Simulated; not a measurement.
# LuFe6Ge6: which magnetic order is lowest, part 2 of 2

Aim: find out whether LuFe6Ge6 carries moments, and which collinear order costs least.

Plane-wave spin-polarised DFT; first run at PBEsol; each input names its own settings.

So far. Step 2 (Order 1, typed as ferro ++++++): The run ends ferromagnetic, with moments up to 1.72 μB.

### Step 3. Start 2: antiferro ++−+−−

Level of this step: PBEsol; plane-wave spin-polarised DFT, collinear, default PAW files, self-consistent single point.

Opposed moments come next; the k mesh has the same density, so that energies compare.

File input.yaml:

```yaml
crystal:
  lattice:
    - [5.0859235543, 0.0, 0.0]
    - [-2.5429617771, 4.4045389997, 0.0]
    - [0.0, 0.0, 8.17403217]
  atoms:
    - { symbol: Lu, position: [0.0, 0.0, 0.0] }
    - { symbol: Fe, position: [0.0, 0.5, 0.24939594], spin: 2.8 }
    - { symbol: Fe, position: [0.5, 0.0, 0.24939594], spin: 2.8 }
    - { symbol: Fe, position: [0.5, 0.5, 0.24939594], spin: -2.8 }
    - { symbol: Fe, position: [0.0, 0.5, 0.75060406], spin: 2.8 }
    - { symbol: Fe, position: [0.5, 0.0, 0.75060406], spin: -2.8 }
    - { symbol: Fe, position: [0.5, 0.5, 0.75060406], spin: -2.8 }
    - { symbol: Ge, position: [0.0, 0.0, 0.34569197] }
    - { symbol: Ge, position: [0.0, 0.0, 0.65430803] }
    - { symbol: Ge, position: [0.66666667, 0.33333333, 0.5] }
    - { symbol: Ge, position: [0.33333333, 0.66666667, 0.5] }
    - { symbol: Ge, position: [0.66666667, 0.33333333, 0.0] }
    - { symbol: Ge, position: [0.33333333, 0.66666667, 0.0] }
magnetization:
  spin_polarized: true
kpoints:
  mp_grid: { grid: [8, 8, 6] }
hamiltonian:
  xc: pbesol
scf:
  occupations: { method: fermi_dirac, width: 0.15 }
  lower_state_search: "off"
checkpoint:
  write: ground.run
  compress: false
  write_wavefunctions: false
  write_every: 100000
```

Run with:

```bash
dft run input.yaml --threads 4 --pin off --max-ram 16384MiB --backend cpu --events-out ev --progress --plain --runs-dir out
```

Numbers of over 12 decimals in the logs are rounded to 6 here.

Output:

```text
band count auto-derived: 136, from the close of a first SCF at 134 (N_el = 205.0; filled up to band 103; 134 by the electrons, moments and atoms)
Engine: dft, aarch64-unknown-linux-gnu
Pseudopotentials: kind: paw
Pseudopotential: Lu, paw, valence charge 25, recommended cutoff 420 eV (normal), Lu.paw
Pseudopotential: Fe, paw, valence charge 16, recommended cutoff 420 eV (normal), Fe.paw
Pseudopotential: Ge, paw, valence charge 14, recommended cutoff 420 eV (normal), Ge.paw
Functional definition: PBEsol
  exchange = pbesol_x
  correlation = pbesol_c
Crystal: 13 atoms, lattice volume = 183.108 Å³
Basis set: ecut = 420 eV, 3609 PW (Γ)
Bands: 134, of which v1, the nominal top of the filled ones, is band 103 counted from 1 (102 counted from 0)
Symmetry: 2 space group operations
Space group: P2 (ITA 3), of the structure as read, at distance tolerance 5.7e-5 Å
Magnetic group: BNS 21.40 (UNI 138), of the structure as read, at distance tolerance 5.7e-5 Å
k-points: 136 of 384 (time reversal used)
Non-local potential: Lu, projectors of the file, l = 0: 3, l = 1: 2, l = 2: 2, l = 3: 3
Non-local potential: Fe, projectors of the file, l = 0: 3, l = 1: 2, l = 2: 3, l = 3: 1
Non-local potential: Ge, projectors of the file, l = 0: 2, l = 1: 2, l = 2: 3, l = 3: 1
PAW form: soft (Blöchl's): semilocal exchange-correlation on the pseudo side does not see the compensation charge
PAW frozen core: Lu, regenerated for the run's functional, and the local potential with it (the file was generated under x = pbe(κ = 0.804, μ = 0.219515), c = pbe(β = 0.066725))
PAW frozen core: Fe, regenerated for the run's functional, and the local potential with it (the file was generated under x = pbe(κ = 0.804, μ = 0.219515), c = pbe(β = 0.066725))
PAW frozen core: Ge, regenerated for the run's functional, and the local potential with it (the file was generated under x = pbe(κ = 0.804, μ = 0.219515), c = pbe(β = 0.066725))
PAW one-centre angular grid: Lu, 590 points (default); XC on 64 Gauss nodes
PAW one-centre angular grid: Fe, 590 points (default); XC on 64 Gauss nodes
PAW one-centre angular grid: Ge, 590 points (default); XC on 64 Gauss nodes
Initial density: superposition of atomic densities (chi_scale 0.1, normalization cell, long waves kept (reshape's long-wave potential 0.23 eV rms))
Starting moments: Σ|m| = 16.8 μB on 6 of 13 sites
Starting magnetic order: altermagnet, d-wave, planar spin-momentum locking; spin-degenerate planes through Γ normal to [1 0 0], [1 2 0] of the run's lattice
Initial wavefunctions: pseudopotential atomic-orbital guess
Functional: x = pbesol(κ = 0.804, μ = 0.123457), c = pbesol(β = 0.046)
SCF iter   1: F=—  HF=-66834.247661 eV  |F-HF|=—  |Δ(HF+E_count)|=         —  Δρ=5.38e-2 (↑5.38e-2 ↓5.38e-2)  dr2=3.70e1  dr2_m=3.24e0  M=-0.000 μB ∫|m|=12.773 μB  β_m=0.30  ethr=3.10e-3  ⟨swp⟩=5.9  Hψ=140368  notcnv=0  defer=277
[...]
spin=Collinear: Kerker preconditioning applied to the charge; magnetization (m = ρ↑ − ρ↓) channel mixes plain (no charge-response kernel on spin).
SCF iter   2: F=—  HF=-66832.418351 eV  |F-HF|=—  |Δ(HF+E_count)|=    1.83e0  Δρ=4.33e-2 (↑4.33e-2 ↓4.33e-2)  dr2=2.26e1  dr2_m=2.17e0  M=0.000 μB ∫|m|=12.412 μB  β_m=0.30  ethr=3.10e-3  ⟨swp⟩=3.0  Hψ=62317  notcnv=0  defer=2504
SCF iter   3: F=—  HF=-66831.188600 eV  |F-HF|=—  |Δ(HF+E_count)|=    1.23e0  Δρ=7.88e-2 (↑7.88e-2 ↓7.88e-2)  dr2=3.81e1  dr2_m=3.25e0  M=-0.000 μB ∫|m|=11.661 μB  β_m=0.30  ethr=3.10e-3  ⟨swp⟩=3.5  Hψ=81139  notcnv=0  defer=2532
SCF iter   4: F=—  HF=-66829.491419 eV  |F-HF|=—  |Δ(HF+E_count)|=    1.70e0  Δρ=2.27e-2 (↑2.27e-2 ↓2.27e-2)  dr2=1.20e0  dr2_m=8.02e-1  M=0.000 μB ∫|m|=11.762 μB  β_m=0.30  ethr=3.10e-3  ⟨swp⟩=2.8  Hψ=52187  notcnv=0  defer=2660
SCF iter   5: F=—  HF=-66829.495776 eV  |F-HF|=—  |Δ(HF+E_count)|=   4.36e-3  Δρ=2.13e-2 (↑2.13e-2 ↓2.13e-2)  dr2=8.00e-1  dr2_m=5.87e-1  M=-0.000 μB ∫|m|=11.472 μB  β_m=0.30  ethr=5.83e-4  ⟨swp⟩=3.8  Hψ=72774  notcnv=0  defer=2646
SCF iter   6: F=—  HF=-66829.539380 eV  |F-HF|=—  |Δ(HF+E_count)|=   4.36e-2  Δρ=1.78e-2 (↑1.78e-2 ↓1.78e-2)  dr2=3.74e-1  dr2_m=4.50e-1  M=0.000 μB ∫|m|=11.232 μB  β_m=0.30  ethr=3.90e-4  ⟨swp⟩=2.4  Hψ=63160  notcnv=0  defer=2479
SCF iter   7: F=—  HF=-66829.560897 eV  |F-HF|=—  |Δ(HF+E_count)|=   2.15e-2  Δρ=1.48e-2 (↑1.47e-2 ↓1.48e-2)  dr2=1.29e-1  dr2_m=3.37e-1  M=-0.000 μB ∫|m|=11.034 μB  β_m=0.30  ethr=1.82e-4  ⟨swp⟩=2.2  Hψ=61618  notcnv=0  defer=2479
SCF iter   8: F=—  HF=-66829.561605 eV  |F-HF|=—  |Δ(HF+E_count)|=   7.08e-4  Δρ=1.26e-2 (↑1.26e-2 ↓1.25e-2)  dr2=2.88e-2  dr2_m=2.60e-1  M=0.001 μB ∫|m|=10.838 μB  β_m=0.30  ethr=6.29e-5  ⟨swp⟩=2.0  Hψ=48059  notcnv=0  defer=2479
SCF iter   9: F=—  HF=-66829.569924 eV  |F-HF|=—  |Δ(HF+E_count)|=   8.32e-3  Δρ=1.13e-2 (↑1.08e-2 ↓1.13e-2)  dr2=9.08e-3  dr2_m=2.03e-1  M=-0.005 μB ∫|m|=10.666 μB  β_m=0.30  ethr=1.41e-5  ⟨swp⟩=2.7  Hψ=62457  notcnv=0  defer=2479
[...]
spin-set hold released at iteration 11 (site moments contracting): the magnetisation degrees of freedom join the quasi-Newton model from the next iteration; the mixer history was flushed
[...]
SCF iter  40: F=—  HF=-66829.820851 eV  |F-HF|=—  |Δ(HF+E_count)|=   1.59e-1  Δρ=1.98e-2 (↑1.91e-2 ↓1.98e-2)  dr2=2.82e0  dr2_m=1.11e-1  M=0.312 μB ∫|m|=8.567 μB  β_m=0.15  ethr=1.76e-6  ⟨swp⟩=3.1  Hψ=95336  notcnv=0  defer=2529  recentre
[...]
SCF iter  45: F=—  HF=-66829.662643 eV  |F-HF|=—  |Δ(HF+E_count)|=   5.29e-2  Δρ=5.66e-3 (↑4.05e-3 ↓5.66e-3)  dr2=1.06e-1  dr2_m=2.05e-2  M=-0.053 μB ∫|m|=9.294 μB  β_m=0.51  ethr=1.76e-6  ⟨swp⟩=3.0  Hψ=82430  notcnv=0  defer=2515
SCF iter  46: F=—  HF=-66829.684175 eV  |F-HF|=—  |Δ(HF+E_count)|=   2.15e-2  Δρ=7.40e-3 (↑3.77e-3 ↓7.40e-3)  dr2=9.60e-2  dr2_m=3.87e-2  M=-0.077 μB ∫|m|=9.093 μB  β_m=0.76  ethr=1.76e-6  ⟨swp⟩=2.5  Hψ=65702  notcnv=0  defer=2515
SCF iter  47: F=—  HF=-66829.641335 eV  |F-HF|=—  |Δ(HF+E_count)|=   4.28e-2  Δρ=6.69e-3 (↑3.13e-3 ↓6.69e-3)  dr2=1.47e-1  dr2_m=2.40e-2  M=-0.296 μB ∫|m|=9.547 μB  β_m=0.25  ethr=1.76e-6  ⟨swp⟩=2.9  Hψ=80384  notcnv=0  defer=2516
SCF iter  48: F=—  HF=-66829.662818 eV  |F-HF|=—  |Δ(HF+E_count)|=   2.15e-2  Δρ=5.49e-3 (↑3.57e-3 ↓5.49e-3)  dr2=6.41e-2  dr2_m=2.77e-2  M=-0.058 μB ∫|m|=9.273 μB  β_m=0.79  ethr=1.76e-6  ⟨swp⟩=2.7  Hψ=73469  notcnv=0  defer=2510
```

Elapsed: 14 min, on 4 threads of Arm Neoverse V2, shared host; peak memory 4.2 GiB.

Residual by cycle:

cycle, log10 residual and a bar from the least value:
```
        1        1.6 ##############################
        5       -0.1 ##################
       10       -1.7 #####
       14       -1.7 ######
       18       -0.5 ###############
       22       -2.4 
       27       -0.9 ###########
       31       -1.2 #########
       35       -2.2 ##
       39       -1.0 ###########
       44       -0.9 ############
       48       -1.2 #########
```

The run was cut off at its time limit.

After 48 cycles the residual stands at 0.064.

### Step 4. Start 3: antiferro ++−−−+

input.yaml: that of step 3 with these lines changed.

```diff
@@ -10,5 +10,5 @@
     - { symbol: Fe, position: [0.5, 0.5, 0.24939594], spin: -2.8 }
-    - { symbol: Fe, position: [0.0, 0.5, 0.75060406], spin: 2.8 }
+    - { symbol: Fe, position: [0.0, 0.5, 0.75060406], spin: -2.8 }
     - { symbol: Fe, position: [0.5, 0.0, 0.75060406], spin: -2.8 }
-    - { symbol: Fe, position: [0.5, 0.5, 0.75060406], spin: -2.8 }
+    - { symbol: Fe, position: [0.5, 0.5, 0.75060406], spin: 2.8 }
     - { symbol: Ge, position: [0.0, 0.0, 0.34569197] }
```

Output:

```text
band count auto-derived: 136, from the close of a first SCF at 134 (N_el = 205.0; filled up to band 103; 134 by the electrons, moments and atoms)
Engine: dft, aarch64-unknown-linux-gnu
Pseudopotentials: kind: paw
Pseudopotential: Lu, paw, valence charge 25, recommended cutoff 420 eV (normal), Lu.paw
Pseudopotential: Fe, paw, valence charge 16, recommended cutoff 420 eV (normal), Fe.paw
Pseudopotential: Ge, paw, valence charge 14, recommended cutoff 420 eV (normal), Ge.paw
Functional definition: PBEsol
  exchange = pbesol_x
  correlation = pbesol_c
[...]
SCF iter  50: F=—  HF=-66829.748347 eV  |F-HF|=—  |Δ(HF+E_count)|=   1.08e-2  Δρ=3.13e-3 (↑3.13e-3 ↓3.11e-3)  dr2=3.62e-3  dr2_m=1.53e-2  M=-0.032 μB ∫|m|=9.770 μB  β_m=0.47  ethr=4.88e-7  ⟨swp⟩=6.2  Hψ=158936  notcnv=0
SCF iter  51: F=—  HF=-66829.734417 eV  |F-HF|=—  |Δ(HF+E_count)|=   1.39e-2  Δρ=2.68e-3 (↑2.68e-3 ↓2.60e-3)  dr2=5.17e-3  dr2_m=1.05e-2  M=-0.037 μB ∫|m|=10.008 μB  β_m=0.14  ethr=4.88e-7  ⟨swp⟩=6.2  Hψ=158027  notcnv=0
SCF iter  52: F=—  HF=-66829.720065 eV  |F-HF|=—  |Δ(HF+E_count)|=   1.44e-2  Δρ=3.05e-3 (↑2.94e-3 ↓3.05e-3)  dr2=1.62e-2  dr2_m=1.14e-2  M=-0.041 μB ∫|m|=10.208 μB  β_m=0.43  ethr=4.88e-7  ⟨swp⟩=6.6  Hψ=148038  notcnv=0
```

Run time: 14 min. Hardware: 4 threads; peak memory 2.9 GiB.

Residual by cycle:

cycle, log10 residual and a bar from the least value:
```
        1        1.6 ##############################
        6       -0.8 #############
       10       -2.2 ###
       15       -1.7 ######
       20       -1.8 #####
       24       -1.3 #########
       29       -2.6 
       33       -0.9 ############
       38       -2.1 ###
       43       -0.4 ################
       47       -2.0 ####
       52       -1.8 ######
```

The run was cut off at its time limit.

After 52 cycles the residual stands at 0.016.

### Step 5. Start 4: antiferro +++−−−

A self-consistent run from these starting moments shows which magnetic state they lead to.

input.yaml: that of step 4 with these lines changed.

```diff
@@ -9,6 +9,6 @@
     - { symbol: Fe, position: [0.5, 0.0, 0.24939594], spin: 2.8 }
-    - { symbol: Fe, position: [0.5, 0.5, 0.24939594], spin: -2.8 }
+    - { symbol: Fe, position: [0.5, 0.5, 0.24939594], spin: 2.8 }
     - { symbol: Fe, position: [0.0, 0.5, 0.75060406], spin: -2.8 }
     - { symbol: Fe, position: [0.5, 0.0, 0.75060406], spin: -2.8 }
-    - { symbol: Fe, position: [0.5, 0.5, 0.75060406], spin: 2.8 }
+    - { symbol: Fe, position: [0.5, 0.5, 0.75060406], spin: -2.8 }
     - { symbol: Ge, position: [0.0, 0.0, 0.34569197] }
```

Output:

```text
[...]
Crystal: 13 atoms, lattice volume = 183.108 Å³
Basis set: ecut = 420 eV, 3609 PW (Γ)
Bands: 134, of which v1, the nominal top of the filled ones, is band 103 counted from 1 (102 counted from 0)
Symmetry: 12 space group operations
[...]
k-points: 40 of 384 (time reversal used)
[...]
Starting moments: Σ|m| = 16.8 μB on 6 of 13 sites
[...]
k-point 0 ↑: bands = [... 99 lower, 15.2993, 15.2993, 16.2813, 16.4210, 16.7358, 16.8021, 16.8228, 16.8228, ... 29 higher]
  k-point 1 ↑: bands = [... 99 lower, 15.4378, 15.4378, 16.2813, 16.4922, 16.7356, 16.8209, 16.8209, 16.8319, ... 29 higher]
  k-point 2 ↑: bands = [... 99 lower, 15.7856, 15.7856, 16.2813, 16.6945, 16.7352, 16.8124, 16.8124, 16.8353, ... 29 higher]
  k-point 39 ↓: bands = [... 99 lower, 15.8403, 15.9960, 16.0741, 16.2809, 16.2954, 16.7125, 16.7642, 16.9217, ... 29 higher]
[key lines of the parts left out:]
SCF converged after 23 iterations (20 of them on 134 bands)
Magnetization: -0.0001 μB (102.5000 up, 102.5000 down)
Free energy (F): -66830.342081 eV
Fermi energy:    16.349742 eV
```

It took 3.5 min on 4 threads; peak memory 1.8 GiB; 14 min of CPU time.

The run ends antiferromagnetic, with moments up to 1.77 μB, 9.36 meV an atom below the first run in free energy.

### Step 6. Run 5 (ferri ++−+−+)

input.yaml: that of step 5 with these lines changed.

```diff
@@ -9,6 +9,6 @@
     - { symbol: Fe, position: [0.5, 0.0, 0.24939594], spin: 2.8 }
-    - { symbol: Fe, position: [0.5, 0.5, 0.24939594], spin: 2.8 }
-    - { symbol: Fe, position: [0.0, 0.5, 0.75060406], spin: -2.8 }
+    - { symbol: Fe, position: [0.5, 0.5, 0.24939594], spin: -2.8 }
+    - { symbol: Fe, position: [0.0, 0.5, 0.75060406], spin: 2.8 }
     - { symbol: Fe, position: [0.5, 0.0, 0.75060406], spin: -2.8 }
-    - { symbol: Fe, position: [0.5, 0.5, 0.75060406], spin: -2.8 }
+    - { symbol: Fe, position: [0.5, 0.5, 0.75060406], spin: 2.8 }
     - { symbol: Ge, position: [0.0, 0.0, 0.34569197] }
```

Output:

```text
band count auto-derived: 136, from the close of a first SCF at 134 (N_el = 205.0; filled up to band 103; 134 by the electrons, moments and atoms)
Engine: dft, aarch64-unknown-linux-gnu
Pseudopotentials: kind: paw
Pseudopotential: Lu, paw, valence charge 25, recommended cutoff 420 eV (normal), Lu.paw
Pseudopotential: Fe, paw, valence charge 16, recommended cutoff 420 eV (normal), Fe.paw
Pseudopotential: Ge, paw, valence charge 14, recommended cutoff 420 eV (normal), Ge.paw
Functional definition: PBEsol
  exchange = pbesol_x
  correlation = pbesol_c
[...]
SCF iter  52: F=—  HF=-66829.703629 eV  |F-HF|=—  |Δ(HF+E_count)|=   1.62e-2  Δρ=3.62e-3 (↑1.24e-3 ↓3.62e-3)  dr2=1.61e-2  dr2_m=9.17e-3  M=3.729 μB ∫|m|=9.655 μB  β_m=0.61  ethr=4.88e-7  ⟨swp⟩=6.4  Hψ=153273  notcnv=0
SCF iter  53: F=—  HF=-66829.708244 eV  |F-HF|=—  |Δ(HF+E_count)|=   4.62e-3  Δρ=4.20e-3 (↑1.17e-3 ↓4.20e-3)  dr2=2.53e-2  dr2_m=1.11e-2  M=3.944 μB ∫|m|=9.620 μB  β_m=0.80  ethr=4.88e-7  ⟨swp⟩=6.0  Hψ=140555  notcnv=0
SCF iter  54: F=—  HF=-66829.705077 eV  |F-HF|=—  |Δ(HF+E_count)|=   3.17e-3  Δρ=3.87e-3 (↑1.15e-3 ↓3.87e-3)  dr2=2.04e-2  dr2_m=9.69e-3  M=3.798 μB ∫|m|=9.651 μB  β_m=0.09  ethr=4.88e-7  ⟨swp⟩=5.2  Hψ=127077  notcnv=0
```

The job ended after 14 min (4 threads; peak memory 2.8 GiB).

Residual by cycle:

cycle, log10 residual and a bar from the least value:
```
        1        1.6 ##############################
        6       -0.4 ################
       11       -2.8 
       15       -2.6 #
       20       -1.0 ############
       25       -2.2 ####
       30       -1.5 #########
       35       -1.9 ######
       40       -0.4 ################
       44       -1.8 ######
       49       -1.6 ########
       54       -1.7 ########
```

The run was cut off at its time limit.

After 54 cycles the residual stands at 0.020.

### Step 7. Ranking

Lowest of the starts tried; no proof of the ground state. Ranking, by row:

```tsv
typed order	final state	order kept	energy over the lowest (meV an atom)	energy (meV a magnetic atom)	largest moment (μB)	net moment (μB a cell)	atoms
antiferro +++---	antiferromagnetic	yes	0	0	1.765	0	13
ferro ++++++	ferromagnetic	yes	9.364	20.29	1.72	9.721	13
```

### Step 8. Outcome

```json
{
 "lowest state found": "antiferromagnetic (typed antiferro +++−−−)",
 "largest site moment in that state": "1.77 μB",
 "net moment a cell in that state": "0 μB",
 "next state": "ferromagnetic, 20.3 meV a magnetic atom higher"
}
```

Of the runs that finished, the antiferromagnetic state from the start «antiferro +++−−−» lies lowest, with moments up to 1.77 μB, 20 meV a magnetic atom below the next, a ferromagnetic state. The moments on Fe change by no more than 3 % between the orders, so they keep their size. Not in the ranking, since the run did not finish: «antiferro ++−+−−», «antiferro ++−−−+» and «ferri ++−+−+». These are free energies at a smearing of 0.15 eV; extrapolated to zero width the step to the next state is 26.3 meV a magnetic atom.

**Limits.** Only free energies at a smearing of 0.15 eV are compared; with states at the Fermi level the differences shift at zero width. Only 2 distinct end states were reached, which is no proof of the ground state: further patterns and wavevectors are not in the ranking. The cell is a computed entry of a database, at its computed volume; whether it is the phase that this substance takes at low temperature was not checked, so the results belong to this structure alone. The program's own search for lower states was off in the run that this rests on.

[Logs and program files are shortened in this print: banners, set-up blocks, solver, clock and traceback lines can be left out without a mark of their own.]

[Logs are printed without paths, hosts, clocks, repeated set-up lines and the standing remarks that a program may print on its own settings, such as how far it seeks lower states.]

[Hosts, paths, dates, database ids (printed as entryN), source tags and the programs' standing remarks are cut or masked in the printed files.]

[Where a cell is said to come from a database of computed structures, the database is the Materials Project.]
